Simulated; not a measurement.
# Simulated XPS, UPS and emission spectra of Li2O

Aim: the valence spectrum of Li2O from He I to hard X-rays, and which orbitals make each feature.

Method: DFT, PBE, plane-wave PAW, default files, scalar-relativistic, in the first sound run; inputs show where later runs differ.

### Step 1. Starting point

The structure is cubic, space group Fm-3m (No. 225). The conventional cell has a = 4.610 Å, b = 4.610 Å, c = 4.610 Å, α = 90.00°, β = 90.00°, γ = 90.00°. Nearest to O lie 8 Li at 2.00 Å. Li has 4 O at 2.00 Å nearest. Farther neighbours and most contacts between anions are not listed.

### Step 2. Self-consistent run, DOS and bands

First the ground state, then the DOS by atom and shell, which the cross sections turn into spectra. The DOS is taken on a denser mesh than the density.

The input, input.yaml:

```yaml
crystal:
  lattice:
    - [0.0, 2.305, 2.305]
    - [2.305, 0.0, 2.305]
    - [2.305, 2.305, 0.0]
  atoms:
    - { symbol: O, position: [0.0, 0.0, 0.0] }
    - { symbol: Li, position: [0.75, 0.75, 0.75] }
    - { symbol: Li, position: [0.25, 0.25, 0.25] }
kpoints:
  mp_grid: { grid: [10, 10, 10] }
  band_path:
    path:
      - [[0.0, 0.0, 0.0], [0.5, 0.0, 0.5], [0.625, 0.25, 0.625]]
      - [[0.375, 0.375, 0.75], [0.0, 0.0, 0.0], [0.5, 0.5, 0.5], [0.5, 0.25, 0.75], [0.5, 0.0, 0.5]]
    npoints: 15
scf:
  occupations: { method: fermi_dirac, width: 0.02 }
  n_extra_bands: 10
hamiltonian:
  xc: pbe
  pseudopotentials: { kind: paw }
output:
  forces: true
  stress: true
  dos:
    projected: true
    de: 0.05
    e_range: [-28, 12]
    nscf_kmesh: { grid: [18, 18, 18] }
  fatbands: true
  write_density: true
  write_potential: true
  elf: true
  volumetric_format: npy
```

Command:

```sh
$ dft run input.yaml --threads 2 --pin off --max-ram 4096MiB --backend cpu --events-out ev --progress --plain --runs-dir out
```

Numbers of over 12 decimals in the logs are rounded to 6 here.

Log:

```text
scf.n_extra_bands = 10 over 6 filled bands (N_el = 12.0): the run solves 16 bands
Engine: dft, x86_64-unknown-linux-gnu
Pseudopotentials: kind: paw
Pseudopotential: O, paw, valence charge 6, recommended cutoff 420 eV (normal), O.paw
Pseudopotential: Li, paw, valence charge 3, recommended cutoff 420 eV (normal), Li.paw
Functional definition: PBE
  parameter kappa = 0.804
  parameter beta = 0.066725
  exchange = pbe_x(kappa = kappa, mu = beta*pi^2/3)
  correlation = pbe_c(beta = beta)
Crystal: 3 atoms, lattice volume = 24.493 Å³
Basis set: ecut = 420 eV, 531 PW (Γ), exchange–correlation on 48×48×48 points (8 copies of the dense FFT grid, shifted against one another)
Bands: 16, of which v1, the nominal top of the filled ones, is band 6 counted from 1 (5 counted from 0)
Symmetry: 48 space group operations
Space group: Fm-3m (ITA 225), of the structure as read, at distance tolerance 2.9e-5 Å
k-points: 47 of 1000
Non-local potential: O, projectors of the file, l = 0: 2, l = 1: 2, l = 2: 1
Non-local potential: Li, projectors of the file, l = 0: 3, l = 1: 2, l = 2: 1
PAW form: soft (Blöchl's): semilocal exchange-correlation on the pseudo side does not see the compensation charge
PAW one-centre angular grid: O, 110 points (default); XC on 64 Gauss nodes
PAW one-centre angular grid: Li, 110 points (default); XC on 64 Gauss nodes
Initial density: superposition of atomic densities (neutral atoms: chi_scale 0, normalization atom), corrected by the library's trained network
Initial wavefunctions: pseudopotential atomic-orbital guess
Functional: x = pbe(κ = 0.804, μ = 0.219515), c = pbe(β = 0.066725)
SCF iter   1: F=—  HF=-979.862034 eV  |F-HF|=—  |Δ(HF+E_count)|=         —  Δρ=4.92e-4  dr2=9.77e-6  ethr=1.77e-3  ⟨swp⟩=5.4  Hψ=3483  notcnv=0  defer=22
preconditioner: auto → none  [insulator: Δε(μ)=5.000 eV  Ē_g=22.676 eV  σ=0.020 eV  W_gap=1.00  n_scr=8 (ndim 8)  ℏωp=21.2 eV  f_vac=0.000  D(μ)=0.00/eV (n_scr^D=0)  ε∞_Penn≈1.9]
SCF iter   2: F=—  HF=-979.862076 eV  |F-HF|=—  |Δ(HF+E_count)|=   4.23e-5  Δρ=5.20e-4  dr2=5.00e-5  ethr=8.14e-8  ⟨swp⟩=2.7  Hψ=1399  notcnv=0  defer=193
SCF iter   3: F=—  HF=-979.862085 eV  |F-HF|=—  |Δ(HF+E_count)|=   9.05e-6  Δρ=2.81e-4  dr2=1.51e-5  ethr=8.14e-8  ⟨swp⟩=2.0  Hψ=679  notcnv=0  defer=193
iter 4 did not close the SCF: its close was put off for the readings that it lacked (scf_convergence_deferred on its scf_iter line)
SCF iter   4: F=-979.862093 eV  HF=-979.862093 eV  |F-HF|=3.15e-8  |Δ(HF+E_count)|=   7.28e-6  Δρ=1.95e-5  dr2=3.20e-8  ethr=8.14e-8  ⟨swp⟩=2.0  Hψ=719  notcnv=0  defer=193
iter 5 did not close the SCF: its close was put off for the readings that it lacked (scf_convergence_deferred on its scf_iter line)
SCF iter   5: F=-979.862093 eV  HF=-979.862093 eV  |F-HF|=1.23e-10  |Δ(HF+E_count)|=   3.35e-8  Δρ=9.95e-7  dr2=7.91e-11  ethr=2.67e-10  ⟨swp⟩=2.7  Hψ=725  notcnv=0  defer=193
SCF iter   6: F=-979.862093 eV  HF=-979.862093 eV  |F-HF|=7.96e-13  |Δ(HF+E_count)|=  1.35e-10  Δρ=8.37e-8  dr2=7.27e-13  ethr=1.00e-12  ⟨swp⟩=6.1  Hψ=3355  notcnv=0
SCF 1 converged in 6 iterations: F = -979.862093 eV  dr2 = 7.27e-13
  greatest PAW one-centre occupation: 1.000 electrons in one spin orbital (limit 2), on the Li atom at site 2 (counted from 0), in its partial waves of l = 0
NSCF: frozen V_eff on 92 k-points
NSCF: frozen V_eff on 195 k-points
SCF converged after 6 iterations
Free energy (F): -979.862093 eV
Harris-Foulkes:  -979.862093 eV  (|F-HF|=7.96e-13)
Internal energy: -979.862093 eV  (E = F + TS)
E sigma→0 (E₀):  -979.862093 eV
Fermi energy:    5.481385 eV
--- Per-component energies (eV) ---
  E_band       = -173.201126
  E_kinetic    = 222.819323
  E_local      = -566.641342  (includes V_loc(G=0)·N_el)
  E_nonlocal   = -18.067129
  E_hartree    = 187.352303
  E_xc         = -97.606382
  E_vxc        = -124.917179  (∫ρ·V_xc dr)
  E_paw        = -200.239975  (= ΣΔE_a)
  E_vpaw       = -61.102017  (= ΣTr[D̂ρ^β])
  E_aug_tail   = 0.002620  (compensation charges beyond the density's cutoff)
  E_ewald      = -507.481511
  E_smearing   = -0.000000  (= −TS)
  E_closure    = -0.000000  (closes the sum)
  Σ components = -979.862093   (vs F -979.862093, Δ=0.00e0)
--- Forces (eV/Å), atoms counted from 1 ---
  atom   1  O     -0.00000000    -0.00000000    -0.00000000
  atom   2  Li    -0.00000000    -0.00000000    -0.00000000
  atom   3  Li     0.00000000    -0.00000000     0.00000000
  max |Σ_I F_I| component: 7.40e-17 eV/Å
--- Stress (GPa, compression-positive) ---
        0.847779      -0.000000      -0.000000
        0.000000       0.847779       0.000000
        0.000000       0.000000       0.847779
  P = ⅓ Tr σ = 0.8478 GPa (8.478 kbar)
--- Band table (eV; the first three rows and the last of 47) ---
  k-point 0: bands = [... 2 lower, -12.4790, 2.9729, 2.9729, 2.9729, 8.2851, 14.9530, 14.9530, 14.9530, ... 6 higher]
  k-point 1: bands = [... 2 lower, -12.4596, 2.6321, 2.9262, 2.9262, 8.5603, 14.9731, 15.0995, 15.0995, ... 6 higher]
  k-point 2: bands = [... 2 lower, -12.4071, 1.8466, 2.8067, 2.8067, 9.2549, 14.9016, 15.3707, 15.3707, ... 6 higher]
  k-point 46: bands = [... 2 lower, -12.1987, 1.1796, 1.4454, 1.5116, 9.8622, 13.8328, 16.9706, 17.3395, ... 6 higher]
```

Elapsed: 1.3 s, on 2 threads of Intel Xeon 6975P-C (Granite Rapids), shared host; peak memory 0.35 GiB.

Numbers from this step:

```yaml
free_energy: -979.8621 eV
fermi_energy: 5.481 eV
symmetry_operations: 48
pressure: 0.8478 GPa
gap_on_the_k_mesh: 5.004 eV
zero_of_energy: valence-band maximum
share_of_occupied_states_in_no_projected_shell: 0.0187 of the occupied states in the window
gap_on_the_path: 5.004 eV
least_direct_gap_on_the_path: 5.312 eV
valence_top_on_path: 0 eV
```

Electronic bands along the path, in eV, zero at the valence-band maximum; v1 is the highest filled band, c1 the lowest empty one:

```
          point     v3     v2     v1    c1
              Γ   0.00   0.00   0.00  5.31
0.47 of the way  -0.99  -0.67  -0.67  6.16
              X  -1.60  -1.39  -1.39  5.00
0.47 of the way  -1.59  -1.59  -1.32  5.42
              U  -2.02  -1.52  -1.09  6.58
      jump to K  -2.02  -1.52  -1.09  6.58
0.47 of the way  -1.84  -0.87  -0.27  7.30
              Γ   0.00   0.00   0.00  5.31
0.47 of the way  -1.42  -0.21  -0.21  6.58
              L  -2.78  -0.45  -0.45  9.26
0.53 of the way  -2.43  -1.06  -0.86  7.90
              W  -1.83  -1.49  -1.49  7.21
0.47 of the way  -1.65  -1.57  -1.42  6.02
              X  -1.60  -1.39  -1.39  5.00
```

Of the projections kept (O s, O p, Li s, not projected), the largest for each band there; the rest of the weight can lie on other orbitals:

```csv
point,v3,v2,v1,c1
Γ,O p 0.99,O p 0.99,O p 0.99,Li s 0.66
X,O p 0.88,O p 0.95,O p 0.95,not projected 1.00
U,O p 0.87,O p 0.89,O p 0.96,not projected 0.94
K,O p 0.87,O p 0.89,O p 0.96,not projected 0.94
Γ,O p 0.99,O p 0.99,O p 0.99,Li s 0.66
L,O p 0.78,O p 0.98,O p 0.98,Li s 0.74
```

The electronic bands as a text plot (rows in eV):

```
    9.0 |                                        +++
    8.5 |                                      ++   ++
    8.0 |                   +++                       +
    7.5 |                  +   ++             +        +++
    7.0 |                 +                  +            ++
    6.5 |                +       ++        ++               +
    6.0 |   +++++       +          +      +                  +
    5.5 |+++     ++    +            ++++++                    ++
    5.0 |          ++++                                         +
    4.5 |
    4.0 |
    3.5 |
    3.0 |
    2.5 |
    2.0 |
    1.5 |
    1.0 |
    0.5 |
    0.0 |****                   *************
   -0.5 |   ***             **** ****    *   *********
   -1.0 |     *****     **** **** *       **         ****
   -1.5 |        ************    *          *           *********
   -2.0 |                *** ****            **         ****
   -2.5 |                   *                  *********
         Γ           X  U|K            Γ         L        W     X
```

The DOS has structure finer than the step of the table below, so its rows give means over 2 eV, whole bins alone (the curve runs from -16.9 to 14.5 eV). Peaks (eV: height): total -15.2: 14.0, -1.3: 3.61, 13.4: 2.36; O 2p -2.2: 1.81, -1.3: 3.30; Li 2s -15.3: 0.908, 7.7: 0.349, 10.4: 0.630, 13.6: 0.872; Li 2p* 7.2: 0.446, 10.5: 0.796, 12.4: 1.76, 13.4: 1.60; O 2s -15.2: 13.1.

* holds the states left over by the projection beside any projected weight of its own. The DOS by E, zero at the valence-band maximum; means over each step; values in states/eV/cell:

| E (eV) | total | O 2p | Li 2s | Li 2p* | O 2s |
| --- | --- | --- | --- | --- | --- |
| -4 | 0 | 0 | 0 | 0 | 0 |
| -2 | 1.73 | 1.50 | 0.171 | 0.0438 | 0.00954 |
| 0 | 1.27 | 1.22 | 0.0197 | 0.0309 | 0.00196 |
| 2 | 0 | 0 | 0 | 0 | 0 |
| 4 | 8.7e-5 | 0 | 4.1e-6 | 8.1e-5 | 0 |
| 6 | 0.452 | 0.0421 | 0.179 | 0.187 | 0.0442 |
| 8 | 0.545 | 0.0712 | 0.234 | 0.215 | 0.0244 |
| 10 | 0.438 | 0.00727 | 0.203 | 0.214 | 0.0139 |
| 12 | 1.22 | 0.0294 | 0.292 | 0.890 | 0.00578 |

Simulated valence spectra by photon energy, shown to 13 eV, since a deeper line would dwarf them at some energies; the 100 % can be that line's tail at the edge; this run's widths, added to any smearing of the DOS itself: Gaussian 0.3 eV, Lorentzian 0.2 eV plus 0.05 an eV of depth. The intensity by binding energy, zero at the valence-band maximum; values in % of the maximum within 13 eV:

```
binding energy (eV)  21.2 eV  40.8 eV  1486.7 eV  2150 eV  9251.7 eV
                 -1     2.06     2.07       2.74     3.02       3.21
                  0     24.6     24.6       24.6     24.5       14.5
                  1     99.5     99.4       99.9     99.9       60.4
                  2     49.2     48.7       55.7     58.5       49.1
                  3     6.76     6.68       8.28     8.94       8.63
                  4     1.37     1.38       2.86     3.48       5.19
                  5    0.648    0.670       2.39     3.11       5.49
                  6    0.385    0.415       2.50     3.38       6.43
                  7    0.256    0.296       2.90     4.00       7.91
                  8    0.183    0.236       3.60     5.03       10.1
                  9    0.138    0.210       4.73     6.65       13.6
                 10    0.107    0.210       6.61     9.32       19.1
                 11   0.0860    0.242       9.99     14.1       29.1
                 12        -    0.337       16.9     23.9       49.5
```

Maxima picked by a test of local sharpness, so broad peaks and shoulders can be missing; peaks within 0.45 eV of a curve's cut are left out. Valence peaks, by row:

```
photon energy (eV)  binding energy (eV)  height (% of the maximum within 13 eV)  main shell  its share (%)
              21.2                 2.03                                   49.32        O 2p          96.83
              21.2               0.8801                                     100        O 2p          99.21
              40.8                15.23                                   11.46        O 2s          95.72
              40.8                 2.03                                   48.76        O 2p           98.3
              40.8               0.8801                                     100        O 2p          99.58
              1487                15.23                                   720.7        O 2s          99.85
              1487               0.9801                                     100        O 2p          93.18
              2150                15.23                                    1020        O 2s          99.88
              2150               0.9801                                     100        O 2p          90.52
              9252                15.23                                    2112        O 2s          99.93
              9252                 1.18                                   61.47        O 2p          64.12
```

Shapes are the site's partial DOS without matrix elements, which overweights lines from ligand s bands. The intensity, O K by emission energy less the core level's binding energy, zero at the valence-band maximum; read off at these points:

emission energy less the core level's binding energy (eV), intensity, O K (% of the unpolarised maximum) and a bar:
```
   -16.50        0.0 
   -16.00        0.0 
   -15.50        0.0 
   -15.00        0.0 
   -14.50        0.0 
   -14.00        0.0 
   -13.50        0.0 
   -13.00        0.1 
   -12.50        0.1 
   -12.00        0.1 
   -11.50        0.1 
   -11.00        0.1 
   -10.50        0.1 
   -10.00        0.1 
    -9.50        0.1 
    -9.00        0.1 
    -8.50        0.1 
    -8.00        0.2 
    -7.50        0.2 
    -7.00        0.2 
    -6.50        0.3 
    -6.00        0.3 
    -5.50        0.4 
    -5.00        0.6 
    -4.50        0.8 
    -4.00        1.3 
    -3.50        2.8 #
    -3.00       10.3 ###
    -2.50       30.9 #########
    -2.00       50.8 ###############
    -1.50       74.7 ######################
    -1.00       99.2 ##############################
    -0.91       99.9 ##############################
    -0.50       83.2 #########################
     0.00       34.9 ##########
     0.50        7.3 ##
     1.00        2.1 #
```

Window up to 14.5 eV. Shell moments, by row:

```
element  shell  occupied states an atom  centre of occupied part (eV)  rms width of occupied part (eV)  centre up to the window's top (eV)  rms width up to the window's top (eV)
      O     2s                      1.8                        -15.06                            1.533                              -12.91                                  6.889
      O     2p                    5.446                        -1.183                           0.6587                             -0.3424                                  3.143
     Li     2s                   0.2986                        -6.663                            6.498                               8.025                                  7.645
     Li    2p*                   0.0747                        -1.239                           0.6268                               11.19                                   3.26
```

ELF in the ac plane of a cell with a along [110], b along [-110] and c along [001] of the cube at fractional y = 0.000, with atoms of O and Li within 0.2 Å of it. It is the smooth field of the valence electrons, not physical close to the nuclei.

Values, 7 rows by 16 columns, each cell a mean:
```
0.71 0.79 0.48 0.13 0.14 0.31 0.71 0.74 0.71 0.79 0.48 0.13 0.14 0.31 0.71 0.74
0.58 0.39 0.13 0.71 0.88 0.30 0.25 0.54 0.58 0.39 0.13 0.71 0.88 0.30 0.25 0.54
0.09 0.05 0.04 0.22 0.29 0.07 0.04 0.09 0.09 0.05 0.04 0.22 0.29 0.07 0.04 0.09
0.04 0.04 0.04 0.04 0.04 0.04 0.04 0.04 0.04 0.04 0.04 0.04 0.04 0.04 0.04 0.04
0.17 0.09 0.06 0.39 0.52 0.17 0.05 0.14 0.17 0.09 0.06 0.39 0.52 0.17 0.05 0.14
0.70 0.54 0.19 0.57 0.73 0.23 0.37 0.67 0.70 0.54 0.19 0.57 0.73 0.23 0.37 0.67
0.59 0.78 0.58 0.16 0.07 0.39 0.78 0.70 0.59 0.78 0.58 0.16 0.07 0.39 0.78 0.70
```
Columns run along a (6.5 Å), rows up along c (4.6 Å), edges of the conventional cell, whose origin can differ from the input's. Atoms in or near the plane, at fractional coordinates: O at (0.00, 0.00), O at (0.50, 0.00), Li at (0.25, 0.75), Li at (0.75, 0.75), Li at (0.25, 0.25), Li at (0.75, 0.25).

Electrostatic potential energy in the ac plane of a cell with a along [110], b along [-110] and c along [001] of the cube at fractional y = 0.000, with atoms of O and Li within 0.2 Å of it. With pseudopotentials it is smooth inside the atoms' cores, unlike the true potential.

Ten even steps from '_' (-36 eV) to '@' (7 eV), each cell a mean:
```
__--@@@@%%@@@@**..__--@@@@%%@@@@**..
**%%@@##++**%%@@##**%%@@##++**%%@@##
@@@@%%==..::##@@@@@@@@%%==..::##@@@@
@@@@%%++::--##@@@@@@@@%%++::--##@@@@
@@@@@@%%####@@@@@@@@@@@@%%####@@@@@@
@@@@@@@@@@@@@@@@@@@@@@@@@@@@@@@@@@@@
@@@@@@@@%%@@@@@@@@@@@@@@@@%%@@@@@@@@
@@@@@@##++++%%@@@@@@@@@@##++++%%@@@@
@@@@%%==..::**@@@@@@@@%%==..::**@@@@
@@@@%%++::--##@@@@@@@@%%++::--##@@@@
::**@@%%####@@%%==::**@@%%####@@%%==
__::%%@@@@@@@@++____::%%@@@@@@@@++__
```
Columns run along a (6.5 Å; values clipped at the 3rd and 97th percentile), rows up along c (4.6 Å), edges of the conventional cell, whose origin can differ from the input's. Atoms in or near the plane, at fractional coordinates: O at (0.00, 0.00), O at (0.50, 0.00), Li at (0.25, 0.75), Li at (0.75, 0.75), Li at (0.25, 0.25), Li at (0.75, 0.25).

Valence density in the ac plane of a cell with a along [110], b along [-110] and c along [001] of the cube at fractional y = 0.000, with atoms of O and Li within 0.2 Å of it. It is the smooth field of the valence electrons, not physical close to the nuclei.

Ten even steps from '_' (0.0 e/Å³) to '@' (6.9 e/Å³), each cell a mean:
```
##--__________::**##--__________::**
::..____::..____..::..____::..____..
______::@@**____________::@@**______
______..**--____________..**--______
____________________________________
____________________________________
____________________________________
________::..______________::..______
______::@@**____________::@@**______
______..**--____________..**--______
==::__________..--==::__________..--
@@==..________::##@@==..________::##
```
Columns run along a (6.5 Å), rows up along c (4.6 Å), edges of the conventional cell, whose origin can differ from the input's. Atoms in or near the plane, at fractional coordinates: O at (0.00, 0.00), O at (0.50, 0.00), Li at (0.25, 0.75), Li at (0.75, 0.75), Li at (0.25, 0.25), Li at (0.75, 0.25).

Recipe: projected DOS times atomic cross section and asymmetry factor (unpolarised light, 90° from the beam), occupied states only, Fermi edge at 300 K, a Lorentzian width of 0.2 eV growing by 0.05 eV per eV of binding energy, and a resolution of 0.3 eV. Curves are cut 10 eV under the photon energy, above any shell that the free atom's threshold puts out of reach, or at the lower edge of the window: 11.2 eV at 21.2 eV, 16.9 eV at 40.8 eV, 16.9 eV at 1486.7 eV, 16.9 eV at 2150 eV and 16.9 eV at 9251.7 eV. A star in tables and legends marks shells that hold the states left over by the projection (1.9 % of the filled ones), a stand-in for orbitals that the files don't project on. Matrix elements of the solid and inelastic losses aren't modelled, nor non-dipole terms, which matter above 3 keV.

How the area divides among the shells (%):

| shell | 21.2 eV | 40.8 eV | 1486.7 eV | 2150 eV | 9251.7 eV |
| --- | --- | --- | --- | --- | --- |
| O 2s | 0.0 | 8.4 | 86.3 | 90.2 | 97.5 |
| O 2p | 98.4 | 90.6 | 13.3 | 9.5 | 2.3 |

Cross sections used, in Mb an electron:

```
shell  21.2 eV  40.8 eV  1486.7 eV  2150 eV  9251.7 eV
 O 2s        -     0.40     9.4e-4   3.5e-4     4.8e-6
 O 2p      2.7      1.6     6.3e-5   1.6e-5     5.3e-8
```

At this level the gap is 5.00 eV on the path.

(Continued in part 2 of 4.)

[Logs are printed without paths, hosts, clocks, repeated set-up lines and the standing remarks that a program may print on its own settings, such as how far it seeks lower states.]

[Hosts, paths, dates, database ids (printed as entryN), source tags and the programs' standing remarks are cut or masked in the printed files.]

[Maps of the electrostatic potential energy from the program leave out the sawtooth potential of an applied field or a dipole correction, so their vacuum need not be flat; work functions include it.]

[Peak lists hold at most the 14 tallest peaks of each spectrum; further lines can be left out.]
